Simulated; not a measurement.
## BiPO4 (P2_1/m): V_O-Se_P, q = +1

Aim: the structure, spin and electronic states of V_O-Se_P in BiPO4 (P2_1/m) with charge +1. The model is a cell of 24 host atoms with 1 site emptied and Se put on another atom's site.

Method: plane-wave PAW DFT, PBEsol; relaxation and single points of a defect supercell at fixed charge in a uniform background.

## (1) Starting point

The cell holds 23 atoms: 4 Bi, 3 P, 1 Se and 15 O. Its edges and angles: a = 8.614 Å, b = 6.355 Å, c = 8.609 Å, α = 68.4°, β = 47.9°, γ = 68.3°. It derives from BiPO4 (space group P2_1/m). Nearest the centre at fractional (0.784, 0.710, 0.966): Se6 at 0.77 Å, O20 at 1.91 Å, O18 at 1.98 Å, O10 at 1.98 Å, Bi1 at 2.88 Å, Bi2 at 2.93 Å, O21 at 3.16 Å, O16 at 3.53 Å. The cell carries charge +1.

The host's dielectric constants go in as inputs: (4.41, 4.08, 4.45) for the electrons alone, principal values (15.83, 29.24, 75.95) with the ions, computed on the host (DFPT, PBEsol).

The cell's shortest repeat is 6.4 Å.

## (2) Relaxation, PBEsol

Each atom starts 0.03 Å or so off its site in a random direction: a symmetric start keeps its symmetry, and would miss off-centre moves and Jahn–Teller distortions. Forces are taken on a 2×2×2 shifted mesh. The cell holds 1 electron fewer than the neutral one, with a uniform background that keeps it neutral on the whole.

File qp1.relax/input.yaml:

```yaml
crystal:
  lattice:
    - [-0.4297268, 7.19842271, 4.71067182]
    - [4.29222666, 0.0, 4.68665304]
    - [4.72195347, 7.19842271, -0.02401879]
  atoms:
    - { symbol: Bi, position: [0.37371381, 0.75986055, 0.37628619] }
    - { symbol: Bi, position: [0.87371381, 0.25986055, 0.87628619] }
    - { symbol: Bi, position: [0.12628619, 0.74013945, 0.12371381] }
    - { symbol: Bi, position: [0.62628619, 0.24013945, 0.62371381] }
    - { symbol: P, position: [0.37248107, 0.28167721, 0.37751893] }
    - { symbol: P, position: [0.87248107, 0.78167721, 0.87751893] }
    - { symbol: P, position: [0.12751893, 0.21832279, 0.12248107] }
    - { symbol: P, position: [0.62751893, 0.71832279, 0.62248107] }
    - { symbol: O, position: [0.28946887, 0.52054535, 0.29234099] }
    - { symbol: O, position: [0.78946887, 0.02054535, 0.79234099] }
    - { symbol: O, position: [0.30542162, 0.3614626, 0.94457838] }
    - { symbol: O, position: [0.80542162, 0.8614626, 0.44457838] }
    - { symbol: O, position: [0.04234099, 0.14764479, 0.03946887] }
    - { symbol: O, position: [0.54234099, 0.64764479, 0.53946887] }
    - { symbol: O, position: [0.21053113, 0.97945465, 0.20765901] }
    - { symbol: O, position: [0.71053113, 0.47945465, 0.70765901] }
    - { symbol: O, position: [0.45765901, 0.35235521, 0.46053113] }
    - { symbol: O, position: [0.95765901, 0.85235521, 0.96053113] }
    - { symbol: O, position: [0.19457838, 0.1385374, 0.55542162] }
    - { symbol: O, position: [0.69457838, 0.6385374, 0.05542162] }
    - { symbol: O, position: [0.0478514, 0.6345357, 0.7021486] }
    - { symbol: O, position: [0.5478514, 0.1345357, 0.2021486] }
    - { symbol: O, position: [0.4521486, 0.8654643, 0.7978514] }
    - { symbol: O, position: [0.9521486, 0.3654643, 0.2978514] }
  supercell: [1, 1, 1]
  defects: [{ vacancy: 19 }, { substitution: { at: 5, symbol: Se } }]
total_charge: 1
basis:
  ecutwfc: 420
  xc_grid: 2
hamiltonian:
  xc: pbesol
kpoints:
  mp_grid: { grid: [2, 2, 2], shift: [0.5, 0.5, 0.5] }
scf:
  occupations: { method: fixed }
  max_iter: 80
output:
  forces: true
  charged_corrections:
    epsilon: [4.41, 4.08, 4.45]
    static_epsilon: [[43.13, 0.0, -29.93], [0.0, 29.24, 0.0], [-29.93, 0.0, 48.65]]
    defect_position: [0.78353, 0.710107, 0.96647]
relax:
  f_tol: 0.02
  max_steps: 80
  random_displacement: { amplitude: 0.03, seed: 1777 }
checkpoint:
  write: "../qp1.relax.run"
  compress: false
  write_wavefunctions: true
  write_every: 100000
```

Run with:

```bash
$ dft run input.yaml --threads 4 --pin off --max-ram 13189MiB --backend cpu --events-out ev --progress --plain --runs-dir out
```

Numbers of over 12 decimals in the logs are rounded to 6 here.

Output:

```text
[... repeated set-up lines and file paths are left out, and long positions are rounded to six places ...]
Engine: dft, aarch64-unknown-linux-gnu
Pseudopotentials: kind: paw
Pseudopotential: Bi, paw, valence charge 15, recommended cutoff 420 eV (normal), Bi.paw
Pseudopotential: P, paw, valence charge 5, recommended cutoff 420 eV (normal), P.paw
Pseudopotential: Se, paw, valence charge 16, recommended cutoff 420 eV (normal), Se.paw
Pseudopotential: O, paw, valence charge 6, recommended cutoff 420 eV (normal), O.paw
Functional definition: PBEsol
  exchange = pbesol_x
  correlation = pbesol_c
Crystal: 23 atoms, lattice volume = 320.089 Å³
Basis set: ecut = 420 eV, 6269 PW (Γ), exchange–correlation on 120×90×120 points (8 copies of the dense FFT grid, shifted against one another)
Bands: 113, of which v1, the nominal top of the filled ones, is band 90 counted from 1 (89 counted from 0)
Symmetry: 1 space group operations
k-points: 4 of 8 (time reversal used)
Non-local potential: Bi, projectors of the file, l = 0: 2, l = 1: 2, l = 2: 2, l = 3: 2
Non-local potential: P, projectors of the file, l = 0: 2, l = 1: 2, l = 2: 2
Non-local potential: Se, projectors of the file, l = 0: 2, l = 1: 2, l = 2: 3, l = 3: 1
Non-local potential: O, projectors of the file, l = 0: 2, l = 1: 2, l = 2: 1
PAW form: soft (Blöchl's): semilocal exchange-correlation on the pseudo side does not see the compensation charge
PAW frozen core: Bi, regenerated for the run's functional, and the local potential with it (the file was generated under x = pbe(κ = 0.804, μ = 0.219515), c = pbe(β = 0.066725))
PAW frozen core: P, regenerated for the run's functional, and the local potential with it (the file was generated under x = pbe(κ = 0.804, μ = 0.219515), c = pbe(β = 0.066725))
PAW frozen core: Se, regenerated for the run's functional, and the local potential with it (the file was generated under x = pbe(κ = 0.804, μ = 0.219515), c = pbe(β = 0.066725))
PAW frozen core: O, regenerated for the run's functional, and the local potential with it (the file was generated under x = pbe(κ = 0.804, μ = 0.219515), c = pbe(β = 0.066725))
PAW one-centre angular grid: Bi, 590 points (default); XC on 64 Gauss nodes
PAW one-centre angular grid: P, 110 points (default); XC on 64 Gauss nodes
PAW one-centre angular grid: Se, 590 points (default); XC on 64 Gauss nodes
PAW one-centre angular grid: O, 110 points (default); XC on 64 Gauss nodes
Initial density: superposition of atomic densities (neutral atoms scaled as one to the charged cell's electrons: chi_scale 0, normalization atom), corrected by the library's trained network
Initial wavefunctions: pseudopotential atomic-orbital guess
Functional: x = pbesol(κ = 0.804, μ = 0.123457), c = pbesol(β = 0.046)
SCF iter   1: F=—  HF=-65033.585026 eV  |F-HF|=—  |Δ(HF+E_count)|=         —  Δρ=9.42e-3  dr2=4.11e-1  ethr=1.77e-3  ⟨swp⟩=5.0  Hψ=1672  notcnv=0  defer=78
preconditioner: auto → Resta (q_TF=auto, 2.479 Å⁻¹)  ε∞=3.3  [insulator: Δε(μ)=2.766 eV  Ē_g=17.738 eV  n_scr=84 (ndim 8)  ℏωp=27.1 eV  f_vac=0.092  ε∞_Penn≈3.3]
SCF iter   2: F=—  HF=-65033.455675 eV  |F-HF|=—  |Δ(HF+E_count)|=   1.29e-1  Δρ=4.13e-3  dr2=9.62e-2  ethr=2.28e-4  ⟨swp⟩=3.0  Hψ=675  notcnv=0  defer=84
SCF iter   3: F=—  HF=-65033.420333 eV  |F-HF|=—  |Δ(HF+E_count)|=   3.53e-2  Δρ=2.31e-3  dr2=1.80e-2  ethr=5.35e-5  ⟨swp⟩=3.0  Hψ=767  notcnv=0  defer=84
SCF iter   4: F=—  HF=-65033.415411 eV  |F-HF|=—  |Δ(HF+E_count)|=   4.92e-3  Δρ=6.58e-4  dr2=1.88e-3  ethr=1.00e-5  ⟨swp⟩=3.0  Hψ=746  notcnv=0  defer=84
SCF iter   5: F=—  HF=-65033.414980 eV  |F-HF|=—  |Δ(HF+E_count)|=   4.31e-4  Δρ=4.16e-4  dr2=5.51e-4  ethr=1.05e-6  ⟨swp⟩=2.0  Hψ=800  notcnv=0  defer=84
SCF iter   6: F=—  HF=-65033.414936 eV  |F-HF|=—  |Δ(HF+E_count)|=   4.44e-5  Δρ=1.49e-4  dr2=7.29e-5  ethr=3.06e-7  ⟨swp⟩=2.2  Hψ=737  notcnv=0  defer=84
SCF iter   7: F=—  HF=-65033.414962 eV  |F-HF|=—  |Δ(HF+E_count)|=   2.59e-5  Δρ=5.33e-5  dr2=1.04e-5  ethr=4.05e-8  ⟨swp⟩=2.2  Hψ=660  notcnv=0  defer=84
SCF iter   8: F=-65033.414969 eV  HF=-65033.414969 eV  |F-HF|=3.64e-7  |Δ(HF+E_count)|=   7.41e-6  Δρ=2.85e-5  dr2=2.30e-6  ethr=5.56e-9  ⟨swp⟩=5.0  Hψ=1467  notcnv=0
SCF 1 converged in 8 iterations: F = -65033.414969 eV  dr2 = 2.30e-6
  greatest PAW one-centre occupation: 1.000 electrons in one spin orbital (limit 2), on the Se atom at site 5 (counted from 0), in its partial waves of l = 2
relax step   1: F+E_penalty+E_count = -65033.41496891 eV  Δ(F+E_penalty+E_count) = +0.000e0 eV  max|allowed force component| = 1.068e1 eV/Å  Δτ_max = 0.0000 Å  (8 SCF iters, dr2 threshold 1.00e-5 eV, accepted)
[... the SCF cycles and remarks between the steps are left out from here to the last step ...]
relax step   2: F+E_penalty+E_count = -65035.12499684 eV  Δ(F+E_penalty+E_count) = -1.710e0 eV  max|allowed force component| = 3.666e0 eV/Å  Δτ_max = 0.1935 Å  (7 SCF iters, dr2 threshold 1.00e-4 eV, accepted)
relax step   3: F+E_penalty+E_count = -65035.60727944 eV  Δ(F+E_penalty+E_count) = -4.823e-1 eV  max|allowed force component| = 1.478e0 eV/Å  Δτ_max = 0.1949 Å  (7 SCF iters, dr2 threshold 1.00e-4 eV, accepted)
relax step   4: F+E_penalty+E_count = -65035.66179930 eV  Δ(F+E_penalty+E_count) = -5.452e-2 eV  max|allowed force component| = 4.533e-1 eV/Å  Δτ_max = 0.1732 Å  (7 SCF iters, dr2 threshold 1.00e-4 eV, accepted)
relax step   5: F+E_penalty+E_count = -65035.65404539 eV  Δ(F+E_penalty+E_count) = +7.754e-3 eV  max|allowed force component| = 4.056e-1 eV/Å  Δτ_max = 0.1450 Å  (7 SCF iters, dr2 threshold 1.93e-5 eV, rejected (line search))
relax step   6: F+E_penalty+E_count = -65035.69225618 eV  Δ(F+E_penalty+E_count) = -3.046e-2 eV  max|allowed force component| = 2.171e-1 eV/Å  Δτ_max = 0.0725 Å  (9 SCF iters, accepted)
relax step   7: F+E_penalty+E_count = -65035.71377378 eV  Δ(F+E_penalty+E_count) = -2.152e-2 eV  max|allowed force component| = 3.696e-2 eV/Å  Δτ_max = 0.0762 Å  (7 SCF iters, dr2 threshold 4.43e-6 eV, accepted)
relax step   8: F+E_penalty+E_count = -65035.71625443 eV  Δ(F+E_penalty+E_count) = -2.481e-3 eV  max|allowed force component| = 2.339e-2 eV/Å  Δτ_max = 0.0364 Å  (8 SCF iters, accepted)
SCF iter   1: F=—  HF=-65035.717425 eV  |F-HF|=—  |Δ(HF+E_count)|=         —  Δρ=1.32e-3  dr2=2.18e-3  ethr=1.10e-5  ⟨swp⟩=5.0  Hψ=947  notcnv=0  defer=84
SCF iter   2: F=—  HF=-65035.717114 eV  |F-HF|=—  |Δ(HF+E_count)|=   3.11e-4  Δρ=7.03e-4  dr2=6.57e-4  ethr=1.21e-6  ⟨swp⟩=1.8  Hψ=488  notcnv=0  defer=84
SCF iter   3: F=—  HF=-65035.717025 eV  |F-HF|=—  |Δ(HF+E_count)|=   8.85e-5  Δρ=1.58e-4  dr2=6.11e-5  ethr=3.65e-7  ⟨swp⟩=2.0  Hψ=601  notcnv=0  defer=83
SCF iter   4: F=—  HF=-65035.716627 eV  |F-HF|=—  |Δ(HF+E_count)|=   3.99e-4  Δρ=4.84e-5  dr2=5.05e-6  ethr=3.39e-8  ⟨swp⟩=2.0  Hψ=654  notcnv=0  defer=83
SCF iter   5: F=—  HF=-65035.716627 eV  |F-HF|=—  |Δ(HF+E_count)|=   5.28e-7  Δρ=1.74e-5  dr2=7.86e-7  ethr=2.80e-9  ⟨swp⟩=2.2  Hψ=650  notcnv=0  defer=83
SCF iter   6: F=—  HF=-65035.716628 eV  |F-HF|=—  |Δ(HF+E_count)|=   2.45e-7  Δρ=9.99e-6  dr2=2.89e-7  ethr=4.37e-10  ⟨swp⟩=2.2  Hψ=653  notcnv=0  defer=82
SCF iter   7: F=-65035.716628 eV  HF=-65035.716628 eV  |F-HF|=1.36e-8  |Δ(HF+E_count)|=   8.40e-9  Δρ=2.32e-6  dr2=1.56e-8  ethr=5.56e-11  ⟨swp⟩=4.0  Hψ=1752  notcnv=0
SCF 9 converged in 7 iterations: F = -65035.716628 eV  dr2 = 1.56e-8
relax step   9: F+E_penalty+E_count = -65035.71662757 eV  Δ(F+E_penalty+E_count) = -3.731e-4 eV  max|allowed force component| = 6.195e-3 eV/Å  Δτ_max = 0.0155 Å  (7 SCF iters, accepted)
NSCF: frozen V_eff on 4 k-points
the band table was solved once a step of the walk had ended and its energy, with any forces and stress, was formed, with the checks that follow a solve (2429 applications of the Hamiltonian). They found nothing against the state; [...]
SCF converged after 7 iterations
Free energy (F): -65035.716628 eV
Harris-Foulkes:  -65035.716628 eV  (|F-HF|=1.36e-8)
Internal energy: -65035.716628 eV  (E = F + TS)
E sigma→0 (E₀):  -65035.716628 eV
Fermi energy:    6.852278 eV
--- Per-component energies (eV) ---
  E_band       = -1073.658267
  E_kinetic    = 4183.142564
  E_local      = -14986.730380  (includes V_loc(G=0)·N_el)
  E_nonlocal   = 2497.881981
  E_hartree    = 5497.514718
  E_xc         = -1982.227396
  E_vxc        = -2260.192784  (∫ρ·V_xc dr)
  E_paw        = -47858.919491  (= ΣΔE_a)
  E_vpaw       = -1502.820524  (= ΣTr[D̂ρ^β])
  E_aug_tail   = 0.034408  (compensation charges beyond the density's cutoff)
  E_ewald      = -12388.448098
  E_core_change = 2.035066  (= ΣΔE_core)
  E_smearing   = -0.000000  (= −TS)
  E_closure    = -0.000000  (closes the sum)
  E_deformation_potential = 14.382358  (in the stress; not in F)
  Σ components = -65035.716628   (vs F -65035.716628, Δ=0.00e0)
--- Forces (eV/Å), atoms counted from 1 ---
  atom   1  Bi    -0.00375494    -0.00004016     0.00092913
  atom   2  Bi     0.00004803    -0.00010202     0.00335798
  atom   3  Bi    -0.00021974     0.00223499    -0.00025805
  atom   4  Bi     0.00003670    -0.00248828    -0.00072736
  atom   5  P      0.00129825     0.00039679    -0.00177678
  atom   6  Se     0.00120305     0.00048144     0.00389528
  atom   7  P     -0.00073194     0.00565763     0.00164816
  atom   8  P     -0.00058788    -0.00619530     0.00131965
  atom   9  O     -0.00069958    -0.00039531     0.00091530
  atom  10  O     -0.00097982     0.00441352    -0.00283036
  atom  11  O      0.00134844     0.00058100    -0.00078278
  atom  12  O      0.00130375    -0.00153858    -0.00081559
  atom  13  O     -0.00045419    -0.00170821    -0.00086696
  atom  14  O      0.00091959     0.00476244     0.00020338
  atom  15  O      0.00154436    -0.00371879     0.00032857
  atom  16  O     -0.00043379     0.00154580    -0.00050676
  atom  17  O      0.00074789    -0.00000532     0.00064168
  atom  18  O     -0.00276773    -0.00512049    -0.00234865
  atom  19  O      0.00162646     0.00044794    -0.00009343
  atom  20  O      0.00082562     0.00036355     0.00059005
  atom  21  O     -0.00216541     0.00052563     0.00160344
  atom  22  O      0.00116254     0.00055000    -0.00224019
  atom  23  O      0.00071121    -0.00064958    -0.00214820
  max |Σ_I F_I| component: 3.75e-5 eV/Å
--- Charged-cell corrections in eV (Makov–Payne, q = +1.000 e, ε = [[43.130, 0.000, -29.930], [0.000, 29.240, 0.000], [-29.930, 0.000, 48.650]]) ---
  F (periodic)     = -65035.716628  (uncorrected; the corrections below are reported, never added to it)
  E_corr1          = +0.081265  (monopole, q²α_M/2ε̄L, of the cell on which ε is isotropic)
  F Makov-Payne    = -65035.635362  (F + E_corr1; no measured alignment; for a localised charge, not one spread in a band: unchecked)
  no potential alignment in this run, which stands beside a crystal: run the host's input off dft write-host-input, and read the two finished runs by dft place-levels (neither reads a slab, a wire or a sheet, whose cell leaves a vacuum)
--- Band table (eV) ---
  k-point 0: bands = ["-42.8642", "-42.8630", "-42.7413", "-42.7305", [... 105 left out ...] "16.2805", "16.3957", "16.6098", "16.7487"]
  k-point 1: bands = ["-42.8642", "-42.8630", "-42.7413", "-42.7305", [... 105 left out ...] "16.3064", "16.4161", "16.5514", "16.6557"]
  [... further k-points left out ...]
--- Relaxed structure (9 steps of the walk, 8 accepted, 0 SCFs on fresh bases) ---
  F+E_penalty+E_count = -65035.71662757 eV   max|allowed force component| = 6.195e-3 eV/Å
  atoms:
    - { symbol: Bi, position: [0.355016, 0.783342, 0.394838] }
    - { symbol: Bi, position: [0.896263, 0.239750, 0.853614] }
    - { symbol: Bi, position: [0.124161, 0.733435, 0.138378] }
    - { symbol: Bi, position: [0.611530, 0.246131, 0.625648] }
    - { symbol: P, position: [0.402253, 0.287837, 0.347565] }
    - { symbol: Se, position: [0.858837, 0.755110, 0.890960] }
    - { symbol: P, position: [0.109711, 0.221319, 0.136942] }
    - { symbol: P, position: [0.612939, 0.718066, 0.640187] }
    - { symbol: O, position: [0.320723, 0.526528, 0.263099] }
    - { symbol: O, position: [0.806048, 0.020731, 0.770433] }
    - { symbol: O, position: [0.283103, 0.370991, 0.969399] }
    - { symbol: O, position: [0.780530, 0.873542, 0.466804] }
    - { symbol: O, position: [0.039318, 0.146213, 0.041579] }
    - { symbol: O, position: [0.521494, 0.654577, 0.558063] }
    - { symbol: O, position: [0.191798, 0.984237, 0.228390] }
    - { symbol: O, position: [0.708273, 0.477188, 0.710589] }
    - { symbol: O, position: [0.487121, 0.360450, 0.428733] }
    - { symbol: O, position: [0.979031, 0.847377, 0.944155] }
    - { symbol: O, position: [0.222748, 0.139860, 0.527200] }
    - { symbol: O, position: [0.070000, 0.619811, 0.679963] }
    - { symbol: O, position: [0.572348, 0.133716, 0.177267] }
    - { symbol: O, position: [0.436351, 0.850698, 0.827773] }
    - { symbol: O, position: [0.922122, 0.364934, 0.313553] }
```

Run time: 47 s. Hardware: 4 threads of Arm Neoverse V1, shared host; peak memory 1.1 GiB; 3 min of CPU time.

The steps of the relaxation:

| step | energy less that of the first step (eV) | largest force component (eV/Å) |
| --- | --- | --- |
| 1 | 0.0000 | 10.6805 |
| 2 | -1.7100 | 3.6662 |
| 3 | -2.1923 | 1.4780 |
| 4 | -2.2468 | 0.4533 |
| 5 | -2.2391 | 0.4056 |
| 6 | -2.2773 | 0.2171 |
| 7 | -2.2988 | 0.0370 |
| 8 | -2.3013 | 0.0234 |
| 9 | -2.3017 | 0.0062 |

Relaxation step 5 was tried and not accepted.

The atoms that moved most (Å, from the sites as typed, ahead of the random displacement, the mean shift of all atoms taken out):

| atom | dx | dy | dz | length |
| --- | --- | --- | --- | --- |
| O17 | -0.125 | -0.016 | 0.177 | 0.218 |
| O9 | -0.123 | 0.015 | 0.176 | 0.215 |
| P5 | -0.125 | 0.000 | 0.170 | 0.211 |
| Bi1 | 0.200 | 0.000 | 0.021 | 0.201 |
| Bi2 | -0.200 | 0.000 | 0.012 | 0.200 |
| O22 | 0.088 | 0.103 | -0.144 | 0.198 |
| O23 | 0.088 | -0.102 | -0.144 | 0.198 |
| O19 | -0.137 | 0.001 | 0.139 | 0.195 |

Final coordinates:

```xyz
23
Lattice="-0.4297 7.1984 4.7107 4.2922 0.0000 4.6867 4.7220 7.1984 -0.0240" Properties=species:S:1:pos:R:3 pbc="T T T"
Bi    5.0741    5.3978    5.3341
Bi    4.6746   12.5964    5.3251
Bi    3.7481    1.8899    4.0189
Bi    3.7479    8.9057    4.0192
P     2.7038    5.3975    3.2355
Se    7.0791   12.5958    7.5632
P     1.5494    1.7755    1.5508
P     5.8416    9.0205    6.2373
O     3.3645    4.2026    3.9722
O     3.3806   11.3482    3.8757
O     6.0482    9.0160    3.0490
O     5.6183    8.9788    7.7596
O     0.8070    0.5823    0.8695
O     5.2206    7.7711    5.5110
O     5.2206    3.0247    5.5108
O     5.0992   10.2136    5.5558
O     3.3623    6.5927    3.9737
O     7.6747   13.8439    8.5606
O     2.9940    5.3984    1.6921
O     5.8410    5.3986    3.2183
O     1.1650    5.3960    3.3186
O     7.3726    9.0997    6.0226
O     2.6507    8.8949    6.0466
```

The largest force component ends at 0.0062 eV/Å, within the tolerance of 0.02 eV/Å. The energy fell by 2.30 eV, counted from the randomly displaced start.

The atoms nearest to the centre after the run:

| atom | distance (Å) |
| --- | --- |
| Se6 | 0.600 |
| O18 | 2.040 |
| O10 | 2.043 |
| O20 | 2.084 |
| Bi1 | 3.033 |
| O21 | 3.067 |
| Bi2 | 3.091 |
| O17 | 3.370 |
| O9 | 3.373 |

(Part 1 of 2 ends here.)

[Logs are printed without paths, hosts, clocks, repeated set-up lines and the standing remarks that a program may print on its own settings, such as how far it seeks lower states.]

[Hosts, paths, dates, database ids (printed as entryN), source tags and the programs' standing remarks are cut or masked in the printed files.]

[A defect's name tells the site on which it was built; relaxed atoms can leave that site.]

[For some hosts the program warned that the k-mesh of the response run may be too coarse for force constants and the static dielectric constant; such warnings are not shown here.]
